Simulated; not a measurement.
# AlN (P6_3mc): V_N-Cd_Al, q = −1, part 2 of 2

Wanted: the geometry of V_N-Cd_Al at charge −1 in AlN (P6_3mc), and the states that it brings. We take a cell of 72 host atoms with 1 site emptied and Cd put on another atom's site.

Plane-wave PAW DFT, r2SCAN; relaxation and single points of a defect supercell at fixed charge in a uniform background.

So far: Starting point; Geometry, r2SCAN.

**3. Single point**

Level of this step: plane-wave PAW DFT, r2SCAN; single point of a charged defect supercell on the structure relaxed with r2SCAN; PAW set soft_1.

The relaxed structure is kept and the sampling changed to a 2×2×2 shifted mesh. This run also reports how far each state near the gap is spread, and the spin density at the nuclei.

The sampling is now a 2×2×2 shifted mesh.

File qm1_M1.point/input.yaml:

```yaml
crystal:
  checkpoint: "../qm1_M1.relax.run"
  host: checkpoint
total_charge: -1
basis:
  ecutwfc: 500
  xc_grid: 2
hamiltonian:
  xc: r2scan
  pseudopotentials: { kind: paw, paw: { folder: soft_1 } }
kpoints:
  mp_grid: { grid: [2, 2, 2], shift: [0.5, 0.5, 0.5] }
magnetization:
  spin_polarized: true
  initial_magnetization: 1
  spin_locking: { lock_magnetization: hard }
scf:
  occupations: { method: fermi_dirac, width: 0.01 }
  max_iter: 80
output:
  forces: true
  eigenvalues: true
  charged_corrections:
    epsilon: [4.49, 4.49, 4.72]
    static_epsilon: [8.15, 8.15, 9.65]
    defect_position: [0.666667, 0.5, 0.47]
  eigenstates: { localisation: true }
  populations: true
  efg: {}
checkpoint:
  read: "../qm1_M1.relax.run"
  write: "../qm1_M1.point.run"
  compress: false
  write_wavefunctions: false
  write_every: 100000
```

Started as:

```bash
> dft run input.yaml --threads 8 --pin off --max-ram 15073MiB --backend cpu --events-out ev --progress --plain --runs-dir out
```

Numbers of over 12 decimals in the logs are rounded to 6 here.

What it wrote:

```text
[...]
crystal.checkpoint: the structure is that of <dir>, a `relax` run, at its step 8: its result, under r2scan at a charge of -1 e; 71 atoms read, 0 with a starting moment; crystal.structure_sha256 for this input is
Cd: output.efg is read without spin–orbit coupling, which moves field gradients at and beside such atoms by some per cent and up to a factor of two; PAW files take it under magnetization.noncollinear and magnetization.spin_orbit
[...]
Crystal: 71 atoms, lattice volume = 748.907 Å³
Basis set: ecut = 500 eV, 18913 PW (Γ), exchange–correlation on 144×144×150 points (8 copies of the dense FFT grid, shifted against one another)
Bands: 222, of which v1, the nominal top of the filled ones, is band 151 counted from 1 (150 counted from 0)
Symmetry: 1 space group operations
[...]
k-points: 4 of 8 (time reversal used)
[...]
Stability of the state it starts from, as read at its close in the collinear treatment: not read, because the mixer in use, unlike msr1, does not test its closes by its own steps (another_mixer); its run was given moments
Starting moments: Σ|m| = 1 μB on 71 of 71 sites; this step starts from the density that it was given
[...]
SCF iter  11: F=-40749.700818 eV  HF=-40749.700818 eV  |F-HF|=1.53e-10  |Δ(HF+E_count)|=   2.52e-9  Δρ=5.72e-7 (↑5.72e-7 ↓5.51e-7)  dr2=5.68e-9  dr2_τ=6.01e-11  dr2_m=1.27e-10  M=1.000 μB ∫|m|=1.146 μB  ethr=8.05e-12  ⟨swp⟩=3.0  Hψ=3671  notcnv=0
SCF 1 converged in 11 iterations: F = -40749.700818 eV  dr2 = 5.68e-9
[...]
this state was not tested for a lower state beside it, because the mixer in use, unlike msr1, does not test its closes by its own steps (another_mixer; see scf.mixing.algorithm and scf.lower_state_search)
SCF converged after 11 iterations
Magnetization: 1.0000 μB (151.0000 up, 150.0000 down)
Absolute magnetization: 1.1564 μB (∫|ρ↑−ρ↓|, with the PAW one-centre terms)
[...]
Per-site moments (μB) at R_I (Å): [(-0.000219609, 0.776614), (0.000142201, 0.778100), (0.0067725, 0.773606), [... 68 left out ...]
Free energy (F): -40749.700818 eV
[...]
Internal energy: -40749.700818 eV  (E = F + TS)
E sigma→0 (E₀):  -40749.700818 eV
Fermi energy:    11.299530 (↑ 11.299533, ↓ 9.790859) eV
[...]
--- Forces (eV/Å), atoms counted from 1 ---
  atom   1  Al     0.02062719    -0.03120628    -0.10451322
  atom   2  Al    -0.04606637     0.08366788     0.00764731
  [... 23 atoms left out ...]
  atom  26  Al     0.02026514     0.07104427     0.10727743
  [... 5 atoms left out ...]
  atom  32  N      0.00000288    -0.03956912     0.05021283
  atom  33  Al     0.13240855     0.04587277    -0.06682927
  atom  34  Al    -0.09693413    -0.12168295     0.02643198
  [... 1 atom left out ...]
  atom  36  Al    -0.00594494    -0.03257066    -0.04479302
  [... 20 atoms left out ...]
  atom  57  Cd     0.00779672    -0.01607099    -0.07381109
  atom  58  N      0.09518217    -0.05131313     0.04422980
  atom  59  N     -0.00407076     0.06566285    -0.06535360
  [... 3 atoms left out ...]
  atom  63  N     -0.04795845     0.03799802     0.05029716
  [... 2 atoms left out ...]
  atom  66  N     -0.02019608    -0.05235641     0.00365132
  [... 5 atoms left out ...]
  max |Σ_I F_I| component: 1.73e-2 eV/Å
--- PAW observables at the nuclei: V_zz in 10²¹ V/m², potentials from the cell's mean, atoms counted from 1 ---
  [... 50 lines on atoms farther from the defect left out ...]
  atom  26  Al V_zz =    +2.199987   η = 0.5676   by run symmetry: allowed
            electrostatic potential = -1230.473595 V   contact ρ = 10108.805015 e/Å³   contact ρ_s (e/Å³): all electrons +0.352123, valence +0.339774
  [... 10 lines on atoms farther from the defect left out ...]
  atom  32  N  V_zz =    +0.719584   η = 0.4848   by run symmetry: allowed
[...]
atom  33  Al V_zz =    +2.515924   η = 0.5370   by run symmetry: allowed
[...]
atom  34  Al V_zz =    +2.217475   η = 0.0824   by run symmetry: allowed
[...]
atom  36  Al V_zz =    -1.557950   η = 0.5040   by run symmetry: allowed
[...]
atom  57  Cd V_zz =    -8.817954   η = 0.8390   by run symmetry: allowed
[...]
atom  58  N  V_zz =    +1.440165   η = 0.4385   by run symmetry: allowed
[...]
atom  59  N  V_zz =    +0.432786   η = 0.6397   by run symmetry: allowed
[...]
atom  63  N  V_zz =    +0.892283   η = 0.2022   by run symmetry: allowed
[...]
atom  66  N  V_zz =    +1.475686   η = 0.5883   by run symmetry: allowed
[...]
F Makov-Payne    = n/a  (the rows are of the electrons' constant alone; dft place-levels tells what screens the charge)
[...]
--- Band table (eV; the first three rows and the last of 8) ---
[...]
[... further k-points left out ...]
--- Löwdin populations: 71 sites ---
  site symbol       q [e]    m [muB]
     0     Al      1.8730     0.0008
     1     Al      1.8718     0.0028
  [... 23 atoms left out ...]
    25     Al      2.2380     0.0961
  [... 5 atoms left out ...]
    31      N      6.0638     0.0061
    32     Al      2.2466     0.2362
    33     Al      2.2849     0.2255
  [... 1 atom left out ...]
    35     Al      1.9465     0.0176
  [... 20 atoms left out ...]
    56     Cd     18.5244     0.0236
    57      N      6.1497     0.0042
    58      N      6.0664     0.0103
  [... 3 atoms left out ...]
    62      N      6.1530     0.0400
  [... 2 atoms left out ...]
    65      N      6.1575     0.0141
  [... 5 atoms left out ...]
  spilling = 0.008714 (of n_electrons = 301.000000)
```

Run time: 93 s. Hardware: 8 threads of Arm Neoverse V2, shared host; peak memory 7.5 GiB; 10 min of CPU time.

The column dr2 measures how far the density is from self-consistency, as an energy; F and HF (Harris–Foulkes) agree once it is small.

Under r2SCAN at a 2×2×2 shifted mesh the largest force component on this structure is 0.13 eV/Å, so it isn't at rest in these settings.

States next to the filling edge at the first k-point, on the run's own zero (eigenstates.tsv). The participation number counts the atoms that a state is spread over, of 71; bands count from 0.

```tsv
spin	band	energy (eV)	occupation	participation	largest share on	share
down	144	6.637	1.00	33.8	N66	0.07
down	145	6.721	1.00	30.0	N58	0.10
down	146	6.743	1.00	35.7	N66	0.06
down	147	7.286	1.00	7.3	N58	0.26
down	148	7.499	1.00	9.7	N63	0.21
down	149	7.719	1.00	13.5	Cd57	0.15
down	150	11.868	0.00	14.1	Cd57	0.14
down	151	11.974	0.00	14.0	Al33	0.15
down	152	12.207	0.00	13.1	Cd57	0.15
down	153	13.069	0.00	66.1	Al40	0.02
down	154	13.125	0.00	66.0	Al37	0.02
up	145	6.712	1.00	30.5	N58	0.10
up	146	6.733	1.00	35.2	N66	0.06
up	147	7.234	1.00	8.0	N58	0.29
up	148	7.408	1.00	10.6	N66	0.24
up	149	7.537	1.00	12.0	N63	0.22
up	150	10.741	1.00	11.4	Al33	0.16
up	151	11.810	0.00	13.2	Al26	0.17
up	152	12.069	0.00	14.0	Cd57	0.14
up	153	13.028	0.00	64.6	Al34	0.03
up	154	13.090	0.00	66.0	Al45	0.02
up	155	13.286	0.00	64.1	Al9	0.03
```

Under r2SCAN at the first k-point of a 2×2×2 shifted mesh, the highest filled state is spin up, spread over 11 of 71 atoms, and the lowest empty one, 1.07 eV above it, is spin up, spread over 13 of 71 atoms.

Löwdin populations of the atoms near the centre, and their excess over far atoms of the same element, which can also hold differences between inequivalent host sites (the log counts sites from 0):

```tsv
atom	distance from the centre (Å)	electrons	excess
Cd57	0.51	18.524	-
Al26	2.34	2.238	0.365
Al34	2.41	2.285	0.412
Al33	2.45	2.247	0.373
N58	2.51	6.150	0.072
N66	2.56	6.157	0.080
N63	2.60	6.153	0.076
Al36	2.94	1.946	0.073
```

The largest moments in the atoms' spheres: N28 0.05, Cd57 0.04, N39 0.04, N63 0.03, Al33 0.03, Al34 0.03 μB.

Isotropic hyperfine couplings from the contact spin densities (Fermi contact term with core polarisation, no dipolar part), the largest:

```tsv
atom	isotope	distance from the centre (Å)	contact spin density (e/Å³)	A (MHz)
Al33	27Al	2.45	1.73	298.7
Al34	27Al	2.41	1.69	291.6
Cd57	111Cd	0.51	1.75	-247.3
Al26	27Al	2.34	0.352	60.8
N28	14N	3.78	0.727	34.8
Al30	27Al	5.31	0.162	28.0
N39	14N	3.33	0.502	24.0
Al41	27Al	4.99	0.135	23.3
N63	14N	2.60	0.366	17.5
N27	14N	3.26	0.263	12.6
```

From the caveats of place-levels on the r2SCAN run of this state at a 2×2×2 shifted mesh, each cut to its opening words:

- charge −1 (1 μB): flagged: stability check not made

**4. Results**

- charge: −1
- total moment: 1.00 μB, locked in the input
- energy gained in the first finished relaxation of this state as set up: 5.78 eV, from the randomly displaced start
- largest displacement from the ideal sites: 0.44 Å
- atoms nearest to the centre: Cd 0.51, Al 2.34, Al 2.41, Al 2.45, N 2.51, N 2.56, N 2.60 Å
- correction by place-levels, image charge and alignment (r2SCAN): 0.06 eV
- highest filled state at the first k-point: spin up, spread over 11 of 71 atoms
- lowest empty state at the first k-point: 1.07 eV above it, spin up, spread over 13 of 71 atoms
- largest contact hyperfine coupling: 299 MHz (27Al, Al33)

At charge −1 the cell relaxes by 5.78 eV from its start (a figure that depends in part on that start) in its first finished relaxation; after the last one (r2SCAN) atoms stand up to 0.44 Å from the ideal sites; at the first k-point the highest filled state is spread over 11 of 71 atoms and the lowest empty one lies 1.07 eV above it. place-levels (r2SCAN) holds charge −1 at 1 μB, and puts (0/−1) at 4.30 eV above the valence top, with a gap of 4.88 eV. The energy fell by 5.785 eV from the randomly displaced start; against the sites as typed, Cd57 ends farthest off, by 0.44 Å. Against a neutral run at the same places, place-levels reads the difference in charge as narrow (1.24 Å where it is widest against the cell, wide from 1.40 Å); the carrier so read can be that of either run. Keep in mind: r2SCAN makes the gap too small and tends to spread out bound carriers; spin–orbit coupling, which can matter with heavy atoms, is left out; force components of up to 0.13 eV/Å remain in a run at the final settings.

[Logs are printed without paths, hosts, clocks, repeated set-up lines and the standing remarks that a program may print on its own settings, such as how far it seeks lower states.]

[Hosts, paths, dates, database ids (printed as entryN), source tags and the programs' standing remarks are cut or masked in the printed files.]

[A defect's name tells the site on which it was built; relaxed atoms can leave that site.]

[For some hosts the program warned that the k-mesh of the response run may be too coarse for force constants and the static dielectric constant; such warnings are not shown here.]
